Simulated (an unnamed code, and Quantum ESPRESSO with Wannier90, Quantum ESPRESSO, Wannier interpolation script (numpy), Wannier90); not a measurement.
## CrO2 in the unnamed code and in Quantum ESPRESSO with Wannier90

Aim: run one cell of CrO2 through two programs and see how far the Hall conductivities agree.

Main program and level: unnamed code, and Quantum ESPRESSO with Wannier90; PBE, plane waves, spinors with spin–orbit coupling; Wannier interpolation.

Report form: the programs' logs are mostly left out.

**1. The structure**

The structure is tetragonal, space group P4_2/mnm (No. 136). Conventional cell: a = 4.421 Å, b = 4.421 Å, c = 2.917 Å, α = 90.00°, β = 90.00°, γ = 90.00°. Nearest to Cr lie 6 O at 1.88 to 1.92 Å. Nearest to O lie 3 Cr at 1.88 to 1.92 Å. Farther neighbours and most contacts between anions are not listed.

The cell is taken from the Crystallography Open Database. 

**2. Self-consistent run, the unnamed code**

Without spin–orbit coupling the anomalous Hall conductivity of a collinear magnet vanishes, so the run uses two-component states. It also sets the energy scale for the windows of the Wannier step. With the coupling on, the direction of the moments lowers the symmetry and decides which components may be finite. A path through the zone is solved too, as a test for the model.

Starting order: parallel moments, majority spin along (1.00, 0.00, 0.00).

The input, input.yaml:

```yaml
crystal:
  lattice:
    - [4.421, 0.0, 0.0]
    - [0.0, 4.421, 0.0]
    - [0.0, 0.0, 2.917]
  atoms:
    - { symbol: Cr, position: [0.0, 0.0, 0.0], spin: 3.0, spin_axis: [1.0, 0.0, 0.0] }
    - { symbol: Cr, position: [0.5, 0.5, 0.5], spin: 3.0, spin_axis: [1.0, 0.0, 0.0] }
    - { symbol: O, position: [0.301, 0.301, 0.0] }
    - { symbol: O, position: [0.199, 0.801, 0.5] }
    - { symbol: O, position: [0.699, 0.699, 0.0] }
    - { symbol: O, position: [0.801, 0.199, 0.5] }
kpoints:
  mp_grid: { grid: [4, 4, 6] }
  band_path:
    path:
      - [0.0, 0.0, 0.0]
      - [0.0, 0.5, 0.0]
      - [0.5, 0.5, 0.0]
      - [0.0, 0.0, 0.0]
      - [0.0, 0.0, 0.5]
      - [0.0, 0.5, 0.5]
    npoints: 15
scf:
  occupations: { method: fermi_dirac, width: 0.05 }
  n_extra_bands: 22
  max_iter: 120
  lower_state_search: "off"
hamiltonian:
  xc: pbe
  pseudopotentials: { kind: nc_fr }
magnetization:
  noncollinear: true
  spin_orbit: true
basis:
  ecutwfc: 900.0
output:
  write_bands: true
  eigenvalues: true
checkpoint:
  write: ck
```

Run with:

```console
> dft run input.yaml --threads 8 --pin off --max-ram 24576MiB --backend cpu --events-out ev --progress --plain --runs-dir out
```

Wall time 45 s (8 threads of Arm Neoverse V1, shared host); peak memory 1.9 GiB.

Numbers from this step:

| Property | Result |
| --- | --- |
| Fermi energy | 10.87 eV |
| magnetization | 3.999 μB |

The run ends ferromagnetic, in the typed pattern.

The cutoff lies under the one recommended for these potentials, to save time; total energies need not be converged at it.

**3. Overlaps and projections**

The dense sums are done on a tight-binding model made from this coarse mesh. The frozen window covers the Fermi energy, where the model has to be best; the outer window reaches high to give the trial orbitals states to project on.

Trial orbitals: Cr 4s, Cr 3d, O 2s and O 2p (56 spinor functions). The windows are counted from the Fermi energy of the run before: outer to 18.8 eV above it, frozen to 2.0 eV.

input.yaml, the sections that differ from step 2:

```yaml
kpoints:
  mp_grid: { grid: [4, 4, 6] }
checkpoint:
  read: ck
  post_process_only: true
output:
  wannier:
    kmesh: [3, 3, 4]
    projections:
      - { species: Cr, l: s, shell: 4 }
      - { species: Cr, l: d, shell: 3 }
      - { species: O, l: s, shell: 2 }
      - { species: O, l: p, shell: 2 }
    seedname: w
    disentanglement:
      window: [-9.08, 29.62]
      frozen_window: [-9.08, 12.87]
      conv_tol: 1.0e-07
      mix: 1.0
    minimise: true
    stability_check: false
    conv_tol: 1.0e-05
    max_iter: 1500
    write_tb: true
    ahc: { kmesh: [12, 12, 16], sigma_tolerance_s_per_cm: 25.0 }
# crystal, scf, hamiltonian, magnetization, basis: as in step 2
```

It took 97 s on 8 threads; peak memory 2.1 GiB.

This step gave:

```
gauge-invariant spread      : 29.64 Å²
total spread                : 33.69 Å²
line searches of the spread : 672
subspace iterations         : 28
```

The run warns that some states missed the solver's threshold; the test on the path below shows whether that reached the model.

**4. Berry-phase sums**

The Berry curvature peaks sharply where spin–orbit coupling splits states near the Fermi energy, so the sum is repeated on finer meshes, and a temperature smooths the occupation step.

A script picks the subspace from the projections, lowers the spread by a short descent, and takes spin and orbital operators from the orthonormalised projections. Pairs of states closer than 0.02 eV are damped in the spin and orbital sums (the key broadening serves the optics alone). Meshes are rounded to multiples of the Wannier mesh, and the results are averaged over the point group, which imposes its zeros and equalities. The tops of the windows are set anew from the energies on the Wannier mesh. Vectors are given as (σ_yz, σ_zx, σ_xy). The axis is that of the majority spin, which the programs print as a positive magnetization (up less down electrons); the magnetic moment of electrons points against their spin, so papers that count along it give the other sign.

The input, berry.in:

```
seed = w
model = projections
fermi_energy = 10.86637
temperature = 300
threads = 8
electrons = 36
moments = 1.931 0.000 -0.000  1.931 -0.000 0.000  0.292 -0.000 0.000  0.292 0.000 -0.000  0.292 -0.000 -0.000  0.292 0.000 0.000
meshes = 24 24 32  48 48 64  75 75 100
reduce_mesh = true
outer_window = -9.08 29.24
frozen_window = -9.08 12.87
subspace_iterations = 15
spread_steps = 150
start = atomic
broadening = 0.2
plane = -0.5 -0.0 -0.5  1 0 0  0 0 1
plane_points = 61
node_window = 0.2
node_mesh = 10
tight_binding_limit = true
bands_file = bands.tsv
path = 0 0 0  0 0.5 0  0.5 0.5 0  0 0 0  0 0 0.5  0 0.5 0.5
check_window = 1.5
```

Run with:

```console
> python berry.py berry.in
```

The job ended after 3.6 min (8 threads; peak memory 0.61 GiB).

The model follows the run's bands within 1.5 eV of the Fermi energy to 3.5 meV r.m.s. and 18 meV at worst, inside the 50 and 400 meV that were set as limits.

On the meshes from coarse to fine the Hall conductivity along the spin axis at 300 K reads 68, 425 and 224 S/cm. The last step changes it by about 90 %, so the sum is not converged.

On the meshes from coarse to fine the spin Hall component x:yz at 300 K reads -31, -53 and -45 (hbar/e) S/cm. The last step changes it by about 18 %, so the sum is not converged.

T = 300 K, mesh [75, 75, 100]. Table of anomalous Hall conductivity, yz by shift of the Fermi energy, zero at the neutral filling:

| shift of the Fermi energy (eV) | anomalous Hall conductivity, yz (S/cm) |
| --- | --- |
| -1.50 | 102 |
| -1.35 | 228 |
| -1.20 | 101 |
| -1.05 | 40.2 |
| -0.95 | 186 |
| -0.80 | 266 |
| -0.65 | 8.2 |
| -0.50 | 16.3 |
| -0.35 | 44.8 |
| -0.20 | 53.8 |
| -0.05 | 234 |
| 0.00 | 224 |
| 0.05 | 156 |
| 0.20 | 123 |
| 0.35 | 93.6 |
| 0.50 | 43 |
| 0.65 | 72.5 |
| 0.80 | 69.7 |
| 0.95 | -22.5 |
| 1.05 | -17.8 |
| 1.20 | -16.7 |
| 1.35 | -95.2 |
| 1.50 | -167 |

T = 300 K, mesh [75, 75, 100]. Table of spin Hall conductivity, x:yz by shift of the Fermi energy, zero at the neutral filling:

shift of the Fermi energy (eV), spin Hall conductivity, x:yz ((hbar/e) S/cm) and a bar from the least value:
```
    -1.50        -40 #################
    -1.35        -93 ####
    -1.20        -65 ###########
    -1.05        -26 ####################
    -0.95        -67 ###########
    -0.80       -112 
    -0.65          0 ##########################
    -0.50         16 ##############################
    -0.35        -14 #######################
    -0.20        -17 ######################
    -0.05        -43 ################
     0.00        -45 ################
     0.05        -37 ##################
     0.20        -32 ###################
     0.35        -31 ###################
     0.50        -20 ######################
     0.65        -35 ##################
     0.80        -30 ###################
     0.95         -9 ########################
     1.05        -10 ########################
     1.20        -10 ########################
     1.35        -34 ##################
     1.50        -56 #############
```

**5. The state with spin–orbit coupling, Quantum ESPRESSO**

The second program starts from the same cell and the same pattern of moments (typed as fractions of the valence charge, somewhat larger).

Starting order: parallel moments, majority spin along (1.00, 0.00, 0.00).

The input, scf.in:

```
&control
  calculation = 'scf', prefix = 'w', outdir = './tmp', pseudo_dir = './pseudo'
/
&system
  ibrav = 0, nat = 6, ntyp = 2
  ecutwfc = 71
  occupations = 'smearing', smearing = 'fd', degauss = 0.003675
  nbnd = 75
  noncolin = .true., lspinorb = .true.
  starting_magnetization(1) = 0.321, angle1(1) = 90.0000, angle2(1) = 0.0000
/
&electrons
  conv_thr = 1e-09, mixing_beta = 0.4, mixing_mode = 'plain', electron_maxstep = 100
/
CELL_PARAMETERS angstrom
 4.42100000 0.00000000 0.00000000
 0.00000000 4.42100000 0.00000000
 0.00000000 0.00000000 2.91700000
ATOMIC_SPECIES
 Cr 1.0 Cr.upf
 O 1.0 O.upf
ATOMIC_POSITIONS crystal
 Cr 0.00000000 0.00000000 0.00000000
 Cr 0.50000000 0.50000000 0.50000000
 O 0.30100000 0.30100000 0.00000000
 O 0.19900000 0.80100000 0.50000000
 O 0.69900000 0.69900000 0.00000000
 O 0.80100000 0.19900000 0.50000000
K_POINTS automatic
 4 4 6 0 0 0
```

Run with:

```console
> OMP_NUM_THREADS=1 mpirun -n 8 pw.x -nk 8 -in scf.in > scf.out
```

This step gave:

| Quantity | Value |
| --- | --- |
| Fermi energy | 10.86 eV |
| magnetization | 4, 0, 0 μB |
| absolute magnetization | 4.76 μB |

The run ends ferromagnetic, in the typed pattern.

**6. States on the Wannier mesh**

This interface needs every point of a uniform mesh, without symmetry, and many empty states for the outer window.

The input, nscf.in:

```
&control
  calculation = 'nscf', prefix = 'w', outdir = './tmp', pseudo_dir = './pseudo', verbosity = 'low'
/
&system
  ibrav = 0, nat = 6, ntyp = 2
  ecutwfc = 71
  occupations = 'smearing', smearing = 'fd', degauss = 0.003675
  nbnd = 102
  noncolin = .true., lspinorb = .true.
  starting_magnetization(1) = 0.321, angle1(1) = 90.0000, angle2(1) = 0.0000
  nosym = .true., noinv = .true.
/
&electrons
  conv_thr = 1e-09, mixing_beta = 0.4, mixing_mode = 'plain', electron_maxstep = 100, diago_full_acc = .true.
/
CELL_PARAMETERS angstrom
 4.42100000 0.00000000 0.00000000
 0.00000000 4.42100000 0.00000000
 0.00000000 0.00000000 2.91700000
ATOMIC_SPECIES
 Cr 1.0 Cr.upf
 O 1.0 O.upf
ATOMIC_POSITIONS crystal
 Cr 0.00000000 0.00000000 0.00000000
 Cr 0.50000000 0.50000000 0.50000000
 O 0.30100000 0.30100000 0.00000000
 O 0.19900000 0.80100000 0.50000000
 O 0.69900000 0.69900000 0.00000000
 O 0.80100000 0.19900000 0.50000000
K_POINTS crystal
36
 0.0000000000 0.0000000000 0.0000000000 0.02777778
 0.0000000000 0.0000000000 0.2500000000 0.02777778
 0.0000000000 0.0000000000 0.5000000000 0.02777778
 ... (the rest of the uniform mesh)
```

Run with:

```console
> OMP_NUM_THREADS=1 mpirun -n 8 pw.x -nk 8 -in nscf.in > nscf.out
```

**7. Overlaps, projections and spin matrices**

Overlaps between neighbouring points give spreads and the position operator; the spin matrices serve the spin current.

The input, pw2wan.in:

```
&inputpp
  outdir = './tmp', prefix = 'w', seedname = 'w'
  write_mmn = .true., write_amn = .true., write_spn = .true., spn_formatted = .true.
/
```

Run with:

```console
> OMP_NUM_THREADS=1 mpirun -n 8 pw2wannier90.x -in pw2wan.in > pw2wannier90.out
```

**8. Subspace and localisation**

Wannier90 first disentangles the subspace, then fixes the gauge.

The input, w.win:

```
num_wann = 56
num_bands = 86
exclude_bands = 1-16
dis_win_max = 36.06
dis_froz_max = 12.86
dis_num_iter = 200
dis_conv_tol = 1e-7
dis_mix_ratio = 0.8
num_iter = 200
conv_tol = 1e-6
conv_window = 4
num_print_cycles = 50
guiding_centres = true
spinors = true
spn_formatted = true
write_u_matrices = true
begin projections
f=0.000000,0.000000,0.000000:s;d
f=0.500000,0.500000,0.500000:s;d
f=0.301000,0.301000,0.000000:s;p
f=0.199000,0.801000,0.500000:s;p
f=0.699000,0.699000,0.000000:s;p
f=0.801000,0.199000,0.500000:s;p
end projections
begin unit_cell_cart
ang
 4.42100000 0.00000000 0.00000000
 0.00000000 4.42100000 0.00000000
 0.00000000 0.00000000 2.91700000
end unit_cell_cart
begin atoms_frac
Cr 0.00000000 0.00000000 0.00000000
Cr 0.50000000 0.50000000 0.50000000
O 0.30100000 0.30100000 0.00000000
O 0.19900000 0.80100000 0.50000000
O 0.69900000 0.69900000 0.00000000
O 0.80100000 0.19900000 0.50000000
end atoms_frac
mp_grid = 3 3 4
begin kpoints
 0.0000000000 0.0000000000 0.0000000000
 0.0000000000 0.0000000000 0.2500000000
 0.0000000000 0.0000000000 0.5000000000
 ... (the rest of the uniform mesh)
end kpoints
```

Run with:

```console
> OMP_NUM_THREADS=1 mpirun -n 8 wannier90.x w > wannier90.out
```

This step gave:

```yaml
gauge_invariant_spread: 28.64 Å²
diagonal_spread: 0.001157 Å²
off_diagonal_spread: 3.862 Å²
total_spread: 32.51 Å²
```

Interpolated by postw90 (geninterp) along a path through the zone, the model misses the run's bands near the Fermi energy by 2.4 meV r.m.s. (23 meV at most).

**9. Sums over the zone**

The same sums are made on Wannier90's model.

A script takes Wannier90's subspace and gauge as they are, with no iterations of its own, and reads the exact spin matrices. Pairs of states closer than 0.02 eV are damped in the spin and orbital sums (the key broadening serves the optics alone). Meshes are rounded to multiples of the Wannier mesh, and the results are averaged over the point group, which imposes its zeros and equalities. Vectors are given as (σ_yz, σ_zx, σ_xy). The axis is that of the majority spin, which the programs print as a positive magnetization (up less down electrons); the magnetic moment of electrons points against their spin, so papers that count along it give the other sign.

The input, berry.in:

```
seed = w
model = wannier90
reduce_mesh = true
fermi_energy = 10.85597
temperature = 300
threads = 8
electrons = 36
moments = 1.752 0.000 0.000  1.752 -0.000 -0.000  -0.081 -0.000 0.000  -0.081 0.000 0.000  -0.081 -0.000 0.000  -0.081 0.000 0.000
meshes = 24 24 32  48 48 64  75 75 100
outer_window = -9.13 36.06
frozen_window = -9.13 12.86
broadening = 0.1
plane = -0.5 -0.0 -0.5  1 0 0  0 0 1
plane_points = 61
node_window = 0.2
node_mesh = 10
```

Run with:

```console
> python berry.py berry.in
```

It took 2.9 min on 8 threads; peak memory 0.59 GiB.

The model follows the run's bands within 1.5 eV of the Fermi energy to 2.4 meV r.m.s. and 23 meV at worst, inside the 50 and 400 meV that were set as limits.

On the meshes from coarse to fine the Hall conductivity along the spin axis at 300 K reads 69, 471 and 206 S/cm. The last step changes it by about 128 %, so the sum is not converged.

On the meshes from coarse to fine the spin Hall component x:yz at 300 K reads -32, -55 and -46 (hbar/e) S/cm. The last step changes it by about 21 %, so the sum is not converged.

**10. Side by side**

Potentials: norm-conserving in the unnamed code, norm-conserving in Quantum ESPRESSO (the same PseudoDojo files). Cutoffs 900 and 966 eV, self-consistent meshes 4×4×6 and 4×4×6, smearing 0.05 and 0.05 eV.

| quantity | unnamed code | Quantum ESPRESSO |
| --- | --- | --- |
| Hall conductivity along the spin axis (S/cm) | 224 | 206 |
| spin Hall conductivity ((hbar/e) S/cm) | -45 | -46 |
| miss along the path near the Fermi energy, r.m.s. (eV) | 0.003469 | 0.0024 |

The runs together. The anomalous Hall conductivity by shift of the Fermi energy, zero at the neutral filling:

| shift of the Fermi energy (eV) | unnamed code (S/cm) | Quantum ESPRESSO (S/cm) |
| --- | --- | --- |
| -1.50 | 102 | 120 |
| -1.40 | 213 | 234 |
| -1.35 | 228 | 241 |
| -1.25 | 216 | 232 |
| -1.20 | 101 | 141 |
| -1.10 | -26.3 | 26.3 |
| -1.00 | 94.5 | 96.7 |
| -0.95 | 186 | 173 |
| -0.85 | 247 | 254 |
| -0.75 | 199 | 206 |
| -0.70 | 85.9 | 92.2 |
| -0.60 | 12.6 | 7.6 |
| -0.55 | 14.5 | 3.8 |
| -0.45 | 20.5 | 10 |
| -0.35 | 44.8 | 42.4 |
| -0.30 | 55.9 | 53.6 |
| -0.20 | 53.8 | 57.1 |
| -0.10 | 119 | 93.6 |
| -0.05 | 234 | 182 |
| 0.00 | 224 | 206 |
| 0.05 | 156 | 162 |
| 0.10 | 115 | 128 |
| 0.20 | 123 | 111 |
| 0.30 | 110 | 102 |
| 0.35 | 93.6 | 85.4 |
| 0.45 | 64 | 71.4 |
| 0.55 | 46.4 | 50.9 |
| 0.60 | 61.3 | 63.9 |
| 0.70 | 81.8 | 84 |
| 0.75 | 83.1 | 83.7 |
| 0.85 | 41.4 | 36.8 |
| 0.95 | -22.5 | -23.7 |
| 1.00 | -22.4 | -20.6 |
| 1.10 | -15.4 | -13.7 |
| 1.20 | -16.7 | -19 |
| 1.25 | -30.4 | -34.4 |
| 1.35 | -95.2 | -98.4 |
| 1.40 | -116 | -116 |
| 1.50 | -167 | -171 |

**11. Outcome**

* Hall conductivity along the spin axis, the unnamed code: 224 S/cm
* Hall conductivity along the spin axis, Quantum ESPRESSO: 206 S/cm
* spin Hall conductivity, the unnamed code: -45 (hbar/e) S/cm
* spin Hall conductivity, Quantum ESPRESSO: -46 (hbar/e) S/cm

The Hall conductivities, 224 and 206, differ by 8.0 % of the larger, which lies inside the last mesh step of the sums (265), so no difference between the programs is shown. At the Fermi energy the spin Hall values are small in both programs, -45 and -46. In doubt for the unnamed code: the Hall value (not converged in the mesh) and the spin Hall value (not converged in the mesh). A shift of the Fermi energy by ±0.1 eV moves the largest component of the unnamed-code model between 115 and 234 S/cm, so doping, disorder or another functional can change it much. In doubt for Quantum ESPRESSO: the Hall value (not converged in the mesh) and the spin Hall value (not converged in the mesh). Over the scan the two curves (yz) lie furthest apart at a shift of -1.15 eV (-14.4 against 59.4), which is 27 % of the larger curve's peak. Both models are summed by one script on like meshes, so this tests the states and the Wannier functions, not the sum. The spin operators differ too: projected for the unnamed code, exact for Quantum ESPRESSO. postw90, at 0 K, on coarse meshes and at the typed Fermi energy, gives a Hall vector of (61, -2, 0) S/cm on 18×18×24; sums at 0 K on such meshes scatter widely, and this one lies far from the dense value. The self-consistent runs give net moments of 4.00 and 4.00 μB a cell. In the results only the spin Hall component with the spin along the moments is given; where spin–orbit splittings are small, it also hangs on the damping of close pairs (0.02 eV here). Only the intrinsic part is computed; wherever there are carriers, scattering adds side-jump and skew parts of either sign. The typed magnetic state was kept; it was not shown to be the lowest, and a real sample may order otherwise. Without a Hubbard U, semilocal functionals describe the d shells of such compounds poorly.

[Logs and program files are shortened in this print: banners, set-up blocks, solver, clock and traceback lines can be left out without a mark of their own.]

[Logs are printed without paths, hosts, clocks, repeated set-up lines and the standing remarks that a program may print on its own settings, such as how far it seeks lower states.]

[Hosts, paths, dates, database ids (printed as entryN), source tags and the programs' standing remarks are cut or masked in the printed files.]

[Where a cell is said to come from a database of computed structures, the database is the Materials Project.]

[Lattice constants of own cells that a recipe calls measured were typed without a cited source.]

[This study's Quantum ESPRESSO runs used version 7.5.]
